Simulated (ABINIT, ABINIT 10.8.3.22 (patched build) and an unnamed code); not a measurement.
## Excitons of BN (R3m): kernels and approximations

Aim: the absorption spectrum of BN (R3m) with electron-hole interaction, and what each part of the kernel does.

Main program and level: ABINIT 10.8.3.22 (patched build) and the unnamed code; LDA and many-body steps on it, plane waves.

**1. Starting point**

Symmetry: R3m, No. 160, trigonal system. Conventional cell: a = 2.502 Å, b = 2.502 Å, c = 10.119 Å, α = 90.00°, β = 90.00°, γ = 120.00°. Nearest to B lie 3 N at 1.44 Å. N has 3 B at 1.44 Å nearest. Farther neighbours and most contacts between anions are not listed.

The cell and positions are those that the Materials Project relaxed with its own functionals (PBE, PBE+U or r2SCAN), kept fixed. This is not the form that BN usually takes at ambient conditions.

**2. Empty states on the mesh, 6×6×6 mesh, 16 bands**

This step: ABINIT 10.8.3.22 (patched build); DFT, LDA, plane waves, norm-conserving pseudopotentials.

The sums over transitions need many empty states on a uniform mesh; this step solves for them.

run.abi reads:

```
acell 3*1.0 Angstrom
rprim 
  1.251121783212 0.722335498301 3.372934403305
  -1.251121783212 0.722335498301 3.372934403305
  -0.000000000000 -1.444670996678 3.372934403289
ntypat 2
znucl 5 7
natom 2
typat 1 2
xred 
  0.999671200000 0.999671200000 0.999671200000
  0.332761800000 0.332761800000 0.332761800000
pp_dirpath "pseudos"
pseudos "B.upf, N.upf"
ecut 36
ngkpt 6 6 6
nshiftk 1
shiftk 0 0 0
kptopt 1
chksymbreak 0
iscf -2
irdden 1
istwfk *1
nband 16
nbdbuf 4
tolwfr 1e-09
nstep 60
prtvol 0
indata_prefix "in"
outdata_prefix "out"
tmpdata_prefix "tmp"
```

On the command line:

```bash
$ abinit run.abi > log
```

Numbers of over 12 decimals in the logs are rounded to 6 here.

The log of the run:

```text
.Version 10.8.3.22 of ABINIT. v10.8.2 released Aug 2026.

 Symmetries : space group R3 m (#160); Bravais hR (rhombohedral)
[... echo of the input left out ...]
== DATASET  1 ==================================================================
-   mpi_nproc: 1, omp_nthreads: -1 (-1 if OMP is not activated)

--- !DatasetInfo
iteration_state: {dtset: 1, }
dimensions: {natom: 2, nkpt: 32, mband: 16, nsppol: 1, nspinor: 1, nspden: 1, mpw: 1289, }
cutoff_energies: {ecut:  36.0, pawecutdg:  -1.0, }
[...]
kpt#   1, nband= 16, wtk=  0.00463, kpt=  0.0000  0.0000  0.0000 (reduced coord)
  -0.55710   -0.06641    0.04027    0.04027    0.26749    0.51694    0.51694    0.56392
   0.63331    1.03164    1.09647    1.15891    1.15891    1.24824    1.24824    1.41701
 prteigrs : prtvol=0 or 1, do not print more k-points.

== END DATASET(S) ==============================================================
================================================================================

 -outvars: echo values of variables after computation  --------
            nband          16
             nkpt          32
          spgroup         160
 [... the other variables as echoed above ...]

 Calculation completed.
```

Run time: 12 s. Hardware: 1 MPI rank of Arm Neoverse V1, shared host; peak memory 0.07 GiB.

Numbers from this step:

| Item | Value |
| --- | --- |
| gap | 4.132 eV |
| k of the valence top | -0.3333, 0.3333, 0 |
| k of the conduction bottom | 0.5, 0.5, 0 |
| least direct gap | 4.588 eV |
| k points computed | 32 |
| lowest point of the top converged band, above the valence top | 23.53 eV |

On this mesh the gap is 4.132 eV.

The density comes from a self-consistent run that is not shown.

**3. Screening, 6×6×6 mesh, 12 bands, screening to 98 eV**

The RPA dielectric matrix is built and inverted for each q.

This step: RPA screening on LDA, plane waves, norm-conserving pseudopotentials.

Changes to run.abi since step 2:

```diff
@@ -20,10 +20,11 @@
 chksymbreak 0
-iscf -2
-irdden 1
 istwfk *1
-nband 16
-nbdbuf 4
-tolwfr 1e-09
-nstep 60
-prtvol 0
+occopt 1
+irdwfk 1
+optdriver 3
+nband 12
+ecuteps 3.6
+inclvkb 2
+awtr 1
+symchi 1
 indata_prefix "in"
```

On the command line:

```bash
$ abinit run.abi > log
```

The log of the run:

```text
.Version 10.8.3.22 of ABINIT. v10.8.2 released Aug 2026.

 Symmetries : space group R3 m (#160); Bravais hR (rhombohedral)
[... echo of the input left out ...]
== DATASET  1 ==================================================================
-   mpi_nproc: 1, omp_nthreads: -1 (-1 if OMP is not activated)

--- !DatasetInfo
iteration_state: {dtset: 1, }
dimensions: {natom: 2, nkpt: 32, mband: 12, nsppol: 1, nspinor: 1, nspden: 1, mpw: 1289, }
cutoff_energies: {ecut:  36.0, pawecutdg:  -1.0, }
[...]
--------------------------------------------------------------------------------
[... chi0 elements left out ...]
 For q-point:  0.000010 0.000020 0.000030
  dielectric constant =   3.8761
  dielectric constant without local fields =   4.1632

  Average fulfillment of the sum rule on Im[epsilon] for q-point    1 :     23.78  [%]
[... wings left out ...]
  q-point number  2        q = ( 0.166667, 0.000000, 0.000000) [r.l.u.]
--------------------------------------------------------------------------------
[... chi0 elements left out ...]
  Average fulfillment of the sum rule on Im[epsilon] for q-point    2 :     67.48  [%]

 [... 30 further q-points ...]
```

It took 25 s on 1 MPI rank; peak memory 0.2 GiB.

This step gave:

```yaml
eps_infinity_with_local_fields_on_this_mesh_along_the_program_s_q_direction: 3.876
the_same_without_local_fields: 4.163
plasma_frequency: 24.56 eV
plane_waves_in_the_screening_matrix: 35
```

Local fields lower ε∞ by 7 %.

**4. Self-energy, 6×6×6 mesh, 12 bands, screening to 98 eV**

The self-energy is evaluated for the states that the input lists, and the levels follow from it, in one-shot runs by the linearised quasiparticle equation.

This step: G0W0 on LDA, plane waves, norm-conserving pseudopotentials.

Changes to run.abi since step 3:

```diff
@@ -23,8 +23,19 @@
 irdwfk 1
-optdriver 3
+optdriver 4
 nband 12
+gwcalctyp 0
+ecutsigx 36
+symsigma 1
+nkptgw 3
+kptgw 
+  -0.3333333333 0.3333333333 0.0000000000
+  0.5000000000 0.5000000000 0.0000000000
+  0.0000000000 0.0000000000 0.0000000000
+bdgw 
+  3 6
+  3 6
+  3 7
 ecuteps 3.6
-inclvkb 2
-awtr 1
-symchi 1
+irdscr 1
+ppmodel 1
 indata_prefix "in"
```

On the command line:

```bash
$ abinit run.abi > log
```

The log of the run:

```text
.Version 10.8.3.22 of ABINIT. v10.8.2 released Aug 2026.

 Symmetries : space group R3 m (#160); Bravais hR (rhombohedral)
[... echo of the input left out ...]
== DATASET  1 ==================================================================
-   mpi_nproc: 1, omp_nthreads: -1 (-1 if OMP is not activated)

--- !DatasetInfo
iteration_state: {dtset: 1, }
dimensions: {natom: 2, nkpt: 32, mband: 12, nsppol: 1, nspinor: 1, nspden: 1, mpw: 1289, }
cutoff_energies: {ecut:  36.0, pawecutdg:  -1.0, }
[...]
Band     E0 <VxcDFT>   SigX SigC(E0)      Z dSigC/dE  Sig(E)    E-E0       E
[...]
6  14.067 -14.384  -7.395  -3.527   0.839  -0.193 -11.481   2.903  16.970
        7  14.067 -14.384  -7.395  -3.527   0.839  -0.193 -11.481   2.903  16.970

== END DATASET(S) ==============================================================
================================================================================

 -outvars: echo values of variables after computation  --------
           etotal      0.0000000000E+00
            nband          12
             nkpt          32
          spgroup         160
 [... the other variables as echoed above ...]

 Calculation completed.
```

The job ended after 6.5 s (1 MPI rank; peak memory 0.25 GiB).

Numbers from this step:

```
G0W0 gap on the points computed              : 5.869 eV
starting gap on the mesh                     : 4.132 eV
k of the valence top                         : -0.3333, 0.3333, 0
k of the conduction bottom                   : 0.5, 0.5, 0
least direct G0W0 gap on the computed points : 6.438 eV
```

The gap on the mesh goes from 4.13 eV to 5.87 eV, a correction of +1.74 eV.

The gap opens by 1.737 eV; the next steps shift the empty bands rigidly by 1.737 eV. The least direct G0W0 gap is 6.438 eV, so this shift leaves the direct transitions −0.11 eV off.

**5. Excitons**

Light makes an electron and a hole together. The Bethe-Salpeter equation adds their screened attraction and their exchange, in a window of bands around the gap.

This step: Bethe-Salpeter equation on LDA with a scissors shift, plane waves, norm-conserving pseudopotentials.

Changes to run.abi since step 4:

```diff
@@ -23,19 +23,17 @@
 irdwfk 1
-optdriver 4
-nband 12
-gwcalctyp 0
-ecutsigx 36
-symsigma 1
-nkptgw 3
-kptgw 
-  -0.3333333333 0.3333333333 0.0000000000
-  0.5000000000 0.5000000000 0.0000000000
-  0.0000000000 0.0000000000 0.0000000000
-bdgw 
-  3 6
-  3 6
-  3 7
+optdriver 99
+bs_calctype 1
+mbpt_sciss 1.737 eV
+bs_loband 2
+nband 6
+bs_exchange_term 1
+bs_coulomb_term 11
+bs_coupling 0
+bs_algorithm 1
+bs_freq_mesh 0 12 0.1 eV
+zcut 0.15 eV
 ecuteps 3.6
+ecutwfn 18
+inclvkb 2
 irdscr 1
-ppmodel 1
 indata_prefix "in"
```

On the command line:

```bash
$ abinit run.abi > log
```

The log of the run:

```text
.Version 10.8.3.22 of ABINIT. v10.8.2 released Aug 2026.

 Symmetries : space group R3 m (#160); Bravais hR (rhombohedral)
[... echo of the input left out ...]
== DATASET  1 ==================================================================
-   mpi_nproc: 1, omp_nthreads: -1 (-1 if OMP is not activated)

--- !DatasetInfo
iteration_state: {dtset: 1, }
dimensions: {natom: 2, nkpt: 32, mband: 6, nsppol: 1, nspinor: 1, nspden: 1, mpw: 462, }
cutoff_energies: {ecut:  18.0, pawecutdg:  -1.0, }
electrons: {nelect:   8.00000000E+00, charge:   0.00000000E+00, occopt:   1.00000000E+00, tsmear:   1.00000000E-02, }

 Exciton: Calculation of dielectric properties by solving the Bethe-Salpeter equation
 in frequency domain and reciprocal space on a transitions basis set.
 Based on a program developed by L. Reining, V. Olevano, F. Sottile,
 S. Albrecht, and G. Onida. Incorporated in ABINIT by M. Giantomassi.

.Using double precision arithmetic ; gwpc =  8

[... cell and pseudopotentials left out ...]
--------------------------------------------------------------------------------

 ==== K-mesh for the wavefunctions ====
 Number of points in the irreducible wedge :    32
[... list of points left out ...]
 Together with  6 symmetry operations and time-reversal symmetry
 yields   216 points in the full Brillouin Zone.

 ==== Q-mesh for the screening function ====
 Number of points in the irreducible wedge :    32
[... list of points left out ...]
 Together with  6 symmetry operations and time-reversal symmetry
 yields   216 points in the full Brillouin Zone.

 vcoul_init : cutoff-mode = AUXILIARY_FUNCTION
 q-points for optical limit:   1
     1)      0.000010    0.000020    0.000030
 setmesh: FFT mesh size selected  =    20x   20x   20
          total number of points  =         8000

 ==== Fundamental parameters for the solution of the Bethe-Salpeter equation: ====
 Algorithm: Direct diagonalization.
 Dimension of the v, W matrices,  npweps  = 35
 Cutoff for the wavefunctions,    npwwfn  = 451
 Number of k-points in the IBZ,   nkibz   = 32
 Highest empty band included,     nband   = 6
 === Spin UP ===
 Number of resonant transitions          1296
 Lowest occupied state                   2
 Highest occupied state                  4
 Lowest unoccupied state                 5
 Highest unoccupied state                6
 Minimum frequency [eV]           Emin    =   0.00
 Maximum frequency [eV]           Emax    =  12.00
 Frequency step [eV]              dE      =   0.10
 Lorentzian broadening [eV]       eta     =   0.15
 RPA L0 with KS energies and KS wavefunctions
 Scissors operator energy [eV] =          1.74
 Local fields effects (v term) included
 Excitonic effects (W term) included
 Full W_GG' included
 W is read from an external SCR file
 Resonant-only calculation (Hermitian case)

 Calculating epsilon_Macro(q-->0,w), along the following directions:
 q = (  0.637297  0.000000  0.000000) [r.l.u.]
 q = (  0.000000  0.637297  0.000000) [r.l.u.]
 q = (  0.000000  0.000000  0.637297) [r.l.u.]
 q = (  0.376286 -0.376286  0.000000) [r.l.u.]
 q = (  0.217249  0.217249 -0.434498) [r.l.u.]
 q = (  1.014441  1.014441  1.014441) [r.l.u.]
 Number of electrons calculated from density =    7.9945; Expected =    8.0000
 average of density, n =  0.064774
 r_s =    1.5447
 omega_plasma =   24.5502 [eV]

. Writing resonant excitonic Hamiltonian on file out_BSR; file size=   0.01 [Gb].
 Direct diagonalization of the resonant excitonic Hamiltonian, Matrix size= 1296
. Using LAPACK sequential version.
 Excitonic eigenvalues in eV up to n=   32
   5.09268   5.09306   5.57735   5.58045   5.58069   5.58107   5.89320   5.89342
   5.89577   5.89623   5.99874   5.99901   6.06585   6.06637   6.21465   6.56760
   6.56789   6.62118   6.65350   6.65354   6.65922   6.81081   6.81099   6.86304
   6.86571   6.86574   6.87955   6.89153   6.89162   6.94420   6.98651   6.98655

 First excitonic eigenvalue=    5.09 [eV]
 Last  excitonic eigenvalue=   21.35 [eV]

 GW  direct gap       6.32  0.00 [eV]
 EXC direct gap       5.09  0.00 [eV]
 EXC binding energy   1.23  0.00 [eV]

 Excitonic eigenvalues up to the GW energy gap [eV]
  1 (  5.09  0.00)
  2 (  5.09  0.00)
  3 (  5.58  0.00)
  4 (  5.58  0.00)
  5 (  5.58  0.00)
  6 (  5.58  0.00)
[...]
13 (  6.07  0.00)
 14 (  6.07  0.00)
 15 (  6.21  0.00)

 Macroscopic dielectric function:
 omega [eV] <KS_RPA_nlf>  <GW_RPA_nlf>  <BSE>
   0.0000   3.8197   0.0000   3.2524   0.0000   3.7771   0.0000
   0.1000   3.8204   0.0021   3.2527   0.0009   3.7778   0.0020
   0.2000   3.8225   0.0042   3.2537   0.0019   3.7797   0.0039
   0.3000   3.8260   0.0063   3.2552   0.0029   3.7830   0.0059
   0.4000   3.8309   0.0084   3.2575   0.0038   3.7876   0.0079
   0.5000   3.8372   0.0106   3.2603   0.0048   3.7935   0.0099
   0.6000   3.8450   0.0128   3.2638   0.0058   3.8008   0.0120
   0.7000   3.8543   0.0151   3.2680   0.0067   3.8095   0.0141
   0.8000   3.8651   0.0175   3.2728   0.0078   3.8196   0.0163
   0.9000   3.8775   0.0199   3.2783   0.0088   3.8312   0.0185

 Writing KS-RPA macroscopic dielectric function without local fields to file: out_RPA_NLF_MDF
 Writing GW-RPA macroscopic dielectric function without local fields to file: out_GW_NLF_MDF
 Writing EXC Macroscopic dielectric function to file: out_EXC_MDF

== END DATASET(S) ==============================================================
================================================================================

 -outvars: echo values of variables after computation  --------
           etotal      0.0000000000E+00
            nband           6
             nkpt          32
          spgroup         160
 [... the other variables as echoed above ...]

 Calculation completed.
```

The job ended after 74 s (1 MPI rank; peak memory 0.11 GiB).

Numbers from this step:

* direct gap of the transition levels: 6.325 eV
* transitions in the window: 1296
* first strong exciton (over a fiftieth of the strongest listed): 5.093 eV
* lowest state: 5.093 eV
* binding of the lowest state below the direct gap: 1.232 eV
* Coulomb term of one mesh cell: 0.6674 eV

The binding is 1.8 times the screened Coulomb term of one mesh cell (0.67 eV), so it is not shown settled.

The lowest state lies at 5.093 eV, 1.232 eV under the direct gap.

Lines within 3 meV are set at the lowest of them, and the highest group, which the list may cut short, is left out. Exciton lines, with heights relative to the strongest:

| position (eV) | lines merged | oscillator strength, relative |
| --- | --- | --- |
| 5.093 | 2 | 100 |
| 5.577 | 1 | 2.1 |
| 5.580 | 3 | 1.4 |
| 5.893 | 4 | 0.0 |
| 5.999 | 2 | 0.0 |
| 6.066 | 2 | 84 |
| 6.215 | 1 | 0.8 |

The ε₂ has structure finer than the step of the table below, so its rows give means over 0.25 eV, whole bins alone (the curve runs from 0 to 11.9 eV). Peaks (eV: height): BSE 5.100: 12.5, 6.100: 10.5, 9.900: 5.43; no electron-hole interaction 6.300: 6.75, 7.900: 8.35, 11.400: 2.67; Kohn-Sham, no shift 4.600: 7.00, 6.200: 8.27, 10.800: 2.65.

Mean over the three Cartesian directions of q; broadening 0.15 eV; transition window only. Limits: finite bands, cutoff and mesh; exciton not shown settled in the k mesh. Table of ε₂ by photon energy; means over each step:

| photon energy (eV) | BSE | no electron-hole interaction | Kohn-Sham, no shift |
| --- | --- | --- | --- |
| 0.25 | 0.00423 | 0.00208 | 0.00455 |
| 0.50 | 0.00857 | 0.00419 | 0.00923 |
| 0.75 | 0.0131 | 0.00636 | 0.0141 |
| 1.00 | 0.0179 | 0.00861 | 0.0194 |
| 1.25 | 0.0232 | 0.0110 | 0.0252 |
| 1.50 | 0.0292 | 0.0135 | 0.0318 |
| 1.75 | 0.0359 | 0.0163 | 0.0394 |
| 2.00 | 0.0438 | 0.0192 | 0.0485 |
| 2.25 | 0.0532 | 0.0226 | 0.0595 |
| 2.50 | 0.0649 | 0.0263 | 0.0736 |
| 2.75 | 0.0795 | 0.0306 | 0.0920 |
| 3.00 | 0.0987 | 0.0355 | 0.117 |
| 3.25 | 0.125 | 0.0413 | 0.155 |
| 3.50 | 0.162 | 0.0483 | 0.215 |
| 3.75 | 0.219 | 0.0568 | 0.324 |
| 4.00 | 0.313 | 0.0674 | 0.577 |
| 4.25 | 0.493 | 0.0811 | 1.45 |
| 4.50 | 0.926 | 0.0994 | 4.81 |
| 4.75 | 2.46 | 0.125 | 4.00 |
| 5.00 | 8.52 | 0.163 | 1.83 |
| 5.25 | 6.97 | 0.224 | 2.82 |
| 5.50 | 2.79 | 0.338 | 4.58 |
| 5.75 | 3.24 | 0.601 | 6.50 |
| 6.00 | 8.13 | 1.56 | 7.97 |
| 6.25 | 5.77 | 5.01 | 7.08 |
| 6.50 | 3.63 | 3.77 | 4.29 |
| 6.75 | 3.23 | 1.81 | 3.91 |
| 7.00 | 2.41 | 2.92 | 3.19 |
| 7.25 | 2.86 | 4.69 | 1.63 |
| 7.50 | 2.62 | 6.59 | 0.720 |
| 7.75 | 2.38 | 8.02 | 0.461 |
| 8.00 | 1.81 | 6.93 | 0.477 |
| 8.25 | 0.936 | 4.23 | 0.482 |
| 8.50 | 0.600 | 3.87 | 0.536 |
| 8.75 | 0.491 | 3.13 | 0.728 |
| 9.00 | 0.696 | 1.55 | 1.53 |
| 9.25 | 0.653 | 0.696 | 1.74 |
| 9.50 | 1.08 | 0.460 | 2.26 |
| 9.75 | 3.29 | 0.482 | 2.47 |
| 10.00 | 4.21 | 0.483 | 2.48 |
| 10.25 | 2.06 | 0.539 | 2.09 |
| 10.50 | 1.35 | 0.759 | 2.08 |
| 10.75 | 1.16 | 1.58 | 2.34 |
| 11.00 | 1.13 | 1.74 | 1.78 |
| 11.25 | 1.19 | 2.31 | 1.51 |
| 11.50 | 1.22 | 2.46 | 1.54 |
| 11.75 | 1.37 | 2.48 | 1.76 |

(Part 1 of 3 ends here.)

[Paths, hosts, dates, memory and timing lines, banners, echoed tables and standing remarks are left out of the program output.]

[Logs are printed without paths, hosts, clocks, repeated set-up lines and the standing remarks that a program may print on its own settings, such as how far it seeks lower states.]

[Runs of the session that timed out or met a known fault of the program may be left out.]

[Hosts, paths, dates, database ids (printed as entryN), source tags and the programs' standing remarks are cut or masked in the printed files.]

[G0W0 gaps are taken among the corrected bands and points alone; a level outside them can change the order at an edge.]

[Where the unnamed code stands beside ABINIT at settings called matched, ABINIT's density can come from a denser mesh and the files from another edition; pairs whose starting gaps differed by over 0.03 eV were left out, so agreement reads better than it is.]
